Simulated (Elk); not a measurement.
# Dielectric function and optical constants of RbScS2, part 2 of 2

Aim: the dielectric function of RbScS2, and the optical constants that follow from it.

Elk 11.2.3 (patched build); DFT, PBE, all-electron APW+lo, Dirac cores, scalar-relativistic bands, independent-particle optical response without local fields.

So far. Step 2 (Ground state): There is a gap, 1.74 eV on this mesh (points off the mesh can give less), so no carriers' term is needed.

## 3. Independent particles

The spectrum is a sum over vertical transitions between filled and empty bands at the fixed density, so many empty bands are needed.

This step: DFT, PBE, all-electron APW+lo, Dirac cores, scalar-relativistic bands, independent-particle optical response without local fields (Elk 11.2.3 (patched build)).

elk.in reads:

```
tasks
  121

optcomp
  1 1
  3 3

xctype
  20

nempty
  14

lorbcnd
  .true.

rgkmax
  7.0

swidth
  0.0055124

wplot
  400 100 0
  0.0 0.80849

sppath
  './'

avec
  3.618731042377 2.089275341441 14.271211693174
  -3.618731042377 2.089275341441 14.271211693174
  0.000000000000 -4.178550682883 14.271211693174

atoms
  3
  'Rb.in'
  1
  0.000000000000 0.000000000000 0.000000000000   0.000 0.000 0.000
  'Sc.in'
  1
  0.500000000000 0.500000000000 0.500000000000   0.000 0.000 0.000
  'S.in'
  2
  0.771890000000 0.771890000000 0.771890000000   0.000 0.000 0.000
  0.228110000000 0.228110000000 0.228110000000   0.000 0.000 0.000

ngridk
  10 10 10
```

On the command line:

```bash
$ OMP_NUM_THREADS=4 elk
```

Output:

```text
┌─────────────────────────────────┐
│ Elk code version 11.2.3 started │
└─────────────────────────────────┘

Info(readinput): the functional depends on the density's gradient
 muffin-tin radial points multiplied by    2.00000
 (not where nrmtscf is given)

┌────────────────────┐
│ Current task : 121 │
└────────────────────┘

Info(dielectric):
 dielectric tensor written to EPSILON_ij.OUT
 optical conductivity written to SIGMA_ij.OUT
 for components
  i = 1, j = 1
  i = 3, j = 3

┌──────────────────┐
│ Elk code stopped │
└──────────────────┘
```

Wall time 7.7 s (4 threads of Arm Neoverse V2, shared host); peak memory 0.07 GiB.

Numbers from this step:

* electronic dielectric constant ε∞, mean over x, y and z (by symmetry where fewer were run): 6.167
* main peak of Im epsilon, first axis: 2.917 eV

The Im ε has structure finer than the step of the table below, so its rows give means over 1 eV, whole bins alone (the curve runs from 0 to 21.9 eV). Peaks (eV: height): E ∥ x 2.9: 7.73, 4.8: 7.19, 7.6: 3.98; E ∥ z 4.8: 7.18, 7.5: 5.95.

Values under the direct gap are tails of Lorentzian lines. The Im ε by photon energy; means over each step:

```
photon energy (eV)  E ∥ x   E ∥ z
                 1  0.119  0.0683
                 2  0.802   0.336
                 3   6.35    2.95
                 4   4.91    3.85
                 5   6.58    6.03
                 6   5.11    4.74
                 7   3.02    4.74
                 8   3.29    5.18
                 9   2.81    3.10
                10   2.57    2.64
                11   2.07    2.20
                12   1.76    1.68
                13   1.49    1.27
                14   1.34    1.02
                15   1.58   0.846
                16   1.21   0.741
                17   1.06    1.01
                18   1.02    1.14
                19  0.832    1.22
                20  0.481   0.670
                21  0.413   0.562
```

Table of Re ε by photon energy:

```
photon energy (eV)    E ∥ x   E ∥ z
                 0     6.47    5.57
                 1     6.80    5.76
                 2     8.43    6.64
                 3     6.86    7.25
                 4     5.67    6.21
                 5     2.36    3.30
                 6    0.361    2.01
                 7     1.37    2.43
                 8  0.00658   0.153
                 9    0.663  -0.304
                10   0.0749  -0.152
                11    0.179  -0.149
                12    0.254  -0.369
                13    0.187  -0.206
                14    0.496   0.127
                15    0.189   0.129
                16    0.219   0.553
                17    0.257   0.635
                18    0.153   0.557
                19   0.0340  0.0766
                20    0.130  0.0596
                21    0.292   0.216
```

The reflectivity at normal incidence has structure finer than the step of the table below, so its rows give means over 0.5 eV, whole bins alone (the curve runs from 0 to 21.9 eV). Peaks (eV: height): E ∥ x 2.81: 32.8, 6.22: 32.3, 7.92: 25.7, 10.12: 22.9, 15.51: 17.2, 16.61: 16.8, 19.47: 21.1; E ∥ z 2.92: 25.0, 4.84: 30.0, 8.20: 33.6, 19.53: 21.0.

The reflectivity at normal incidence by photon energy; means over each step:

```
photon energy (eV)  E ∥ x (%)  E ∥ z (%)
               0.5       19.2       16.5
               1.0       19.9       17.0
               1.5       21.3       17.9
               2.0       24.0       19.5
               2.5       29.8       22.8
               3.0       31.5       24.0
               3.5       24.5       22.3
               4.0       23.2       22.4
               4.5       28.7       26.7
               5.0       29.5       28.2
               5.5       29.5       25.2
               6.0       31.1       22.7
               6.5       25.9       21.7
               7.0       15.9       22.5
               7.5       21.7       28.0
               8.0       23.8       31.8
               8.5       17.9       32.2
               9.0       18.8       27.1
               9.5       19.4       23.8
              10.0       21.8       23.9
              10.5       19.1       24.2
              11.0       18.0       22.7
              11.5       18.3       24.5
              12.0       15.9       24.2
              12.5       16.5       21.6
              13.0       14.9       21.5
              13.5       13.2       17.7
              14.0       10.6       14.3
              14.5       11.4       13.5
              15.0       15.8       13.2
              15.5       16.6       8.23
              16.0       13.7       5.74
              16.5       15.4       5.11
              17.0       12.4       6.60
              17.5       13.5       8.09
              18.0       14.2       7.97
              18.5       15.3       10.8
              19.0       16.9       16.1
              19.5       20.2       19.9
              20.0       14.9       16.3
              20.5       10.7       12.9
              21.0       8.80       11.8
              21.5       6.58       13.2
```

The refractive index n and extinction k by photon energy:

```
photon energy (eV)  n, E ∥ x  k, E ∥ x  n, E ∥ z  k, E ∥ z
                 0      2.54         0      2.36         0
                 1      2.61    0.0213      2.40    0.0135
                 2      2.90    0.0910      2.58    0.0491
                 3      2.92      1.30      2.78     0.687
                 4      2.53     0.848      2.58     0.672
                 5      2.15      1.50      2.30      1.40
                 6      1.71      1.60      1.84      1.17
                 7      1.47     0.887      1.93      1.15
                 8      1.29      1.28      1.66      1.61
                 9      1.33      1.05      1.15      1.28
                10      1.19      1.16      1.13      1.19
                11      1.07     0.980     0.989      1.06
                12     0.986     0.848     0.810      1.01
                13     0.906     0.796     0.709     0.842
                14     0.982     0.684     0.758     0.669
                15     0.960     0.856     0.696     0.597
                16     0.844     0.703     0.859     0.430
                17     0.798     0.616     0.954     0.524
                18     0.744     0.632     0.933     0.560
                19     0.669     0.643     0.811     0.763
                20     0.543     0.406     0.597     0.545
                21     0.639     0.340     0.643     0.444
```

Values under the direct gap are tails of Lorentzian lines. The loss function −Im 1/ε at q → 0 by energy loss; read off at these points:

```
energy loss (eV)    E ∥ x    E ∥ z
            0.00        0        0
            0.50  0.00112   9.2e-4
            1.00  0.00240  0.00195
            1.50  0.00415  0.00332
            2.00  0.00741  0.00574
            2.50   0.0223   0.0159
            3.00   0.0726   0.0569
            3.50    0.120   0.0647
            4.00   0.0848   0.0686
            4.50   0.0972   0.0727
            5.00    0.137    0.123
            5.50    0.154    0.137
            6.00    0.181    0.191
            6.50    0.320    0.178
            7.00    0.301    0.174
            7.50    0.230    0.154
            8.00    0.303    0.187
            8.50    0.341    0.245
            9.00    0.337    0.337
            9.50    0.349    0.381
           10.00    0.364    0.371
           10.50    0.456    0.407
           11.00    0.474    0.473
           11.50    0.504    0.477
           12.00    0.585    0.580
           12.50    0.574    0.685
           13.00    0.682    0.813
           13.50    0.715    0.900
           13.64    0.750    0.980
           14.00    0.655    0.971
           14.50    0.559    0.963
           15.00    0.600     1.18
           15.24    0.673     1.24
           15.50    0.745     1.10
           16.00    0.815    0.868
           16.50    0.801    0.656
           16.83     1.04    0.693
           17.00    0.952    0.713
           17.50    0.853    0.665
           18.00     1.04    0.746
           18.50     1.02    0.643
           19.00     1.16    0.805
           19.50     1.60     1.11
           19.91     2.13     1.50
           20.00     2.08     1.52
           20.50     1.77     1.60
           21.00     1.59     1.53
           21.50     1.33     1.94
           21.62     1.25     2.00
```

From ε follow the optical constants at some laser and lamp lines:

```
wavelength (nm)   n x    k x  R (%) x   1/α x   n z    k z  R (%) z   1/α z
           1064  2.63  0.026     20.2  3.2 µm  2.42  0.017     17.2  5.1 µm
            800  2.72  0.044     21.4  1.4 µm  2.47  0.026     18.0  2.4 µm
            405  2.84  1.323     31.1   24 nm  2.70  0.725     24.1   44 nm
            365  2.37  1.209     26.0   24 nm  2.61  0.612     22.1   47 nm
            308  2.55  0.864     23.5   28 nm  2.59  0.676     22.4   36 nm
            248  2.15  1.501     29.4   13 nm  2.30  1.402     28.4   14 nm
            193  1.23  1.406     29.2   11 nm  1.95  1.167     22.5   13 nm
```

Below the direct gap, k and the depth come from the tails of the Lorentzian lines, not from transitions.

Rows near the edge hang on the gap, which this functional as a rule makes too small, and phonon-assisted absorption is left out.

## 4. Outcome

| Quantity | Value |
| --- | --- |
| electronic dielectric constant ε∞, mean over x, y and z (by symmetry where fewer were run) (independent particles) | 6.17 |
| main peak of Im epsilon, first axis | 2.92 eV |

**Reading.** At this level (PBE, independent particles) RbScS2 has a mean ε∞ = 6.17 and n = 2.58 at 1550 nm (E ∥ x), and Im ε peaks at 2.9 eV (E ∥ x). On the mesh the gap is 1.74 eV and the least direct gap 2.50 eV, so on this mesh the band edges lie at different points. Distinct maxima of Im ε, read by a parabola through the highest points, lie at 2.92 eV (7.7), 4.78 eV (7.2), 7.62 eV (4.0) and 14.82 eV (1.7) for E ∥ x. The static values by axis are 6.47 (x), 5.57 (z). Excitons and phonon-assisted transitions are missing, and so are local fields; PBE gaps are as a rule too small, which pulls the onset down and ε∞ up. The sum runs over mesh points, so small or evenly spaced maxima can still be ripples of the mesh. Besides steps told in other documents, this task had 3 steps that ran out of time; those not told in a step above aren't shown.

[Machine, clock and banner lines and Python warnings are left out of the logs.]

[Logs are printed without paths, hosts, clocks, repeated set-up lines and the standing remarks that a program may print on its own settings, such as how far it seeks lower states.]

[Hosts, paths, dates, database ids (printed as entryN), source tags and the programs' standing remarks are cut or masked in the printed files.]
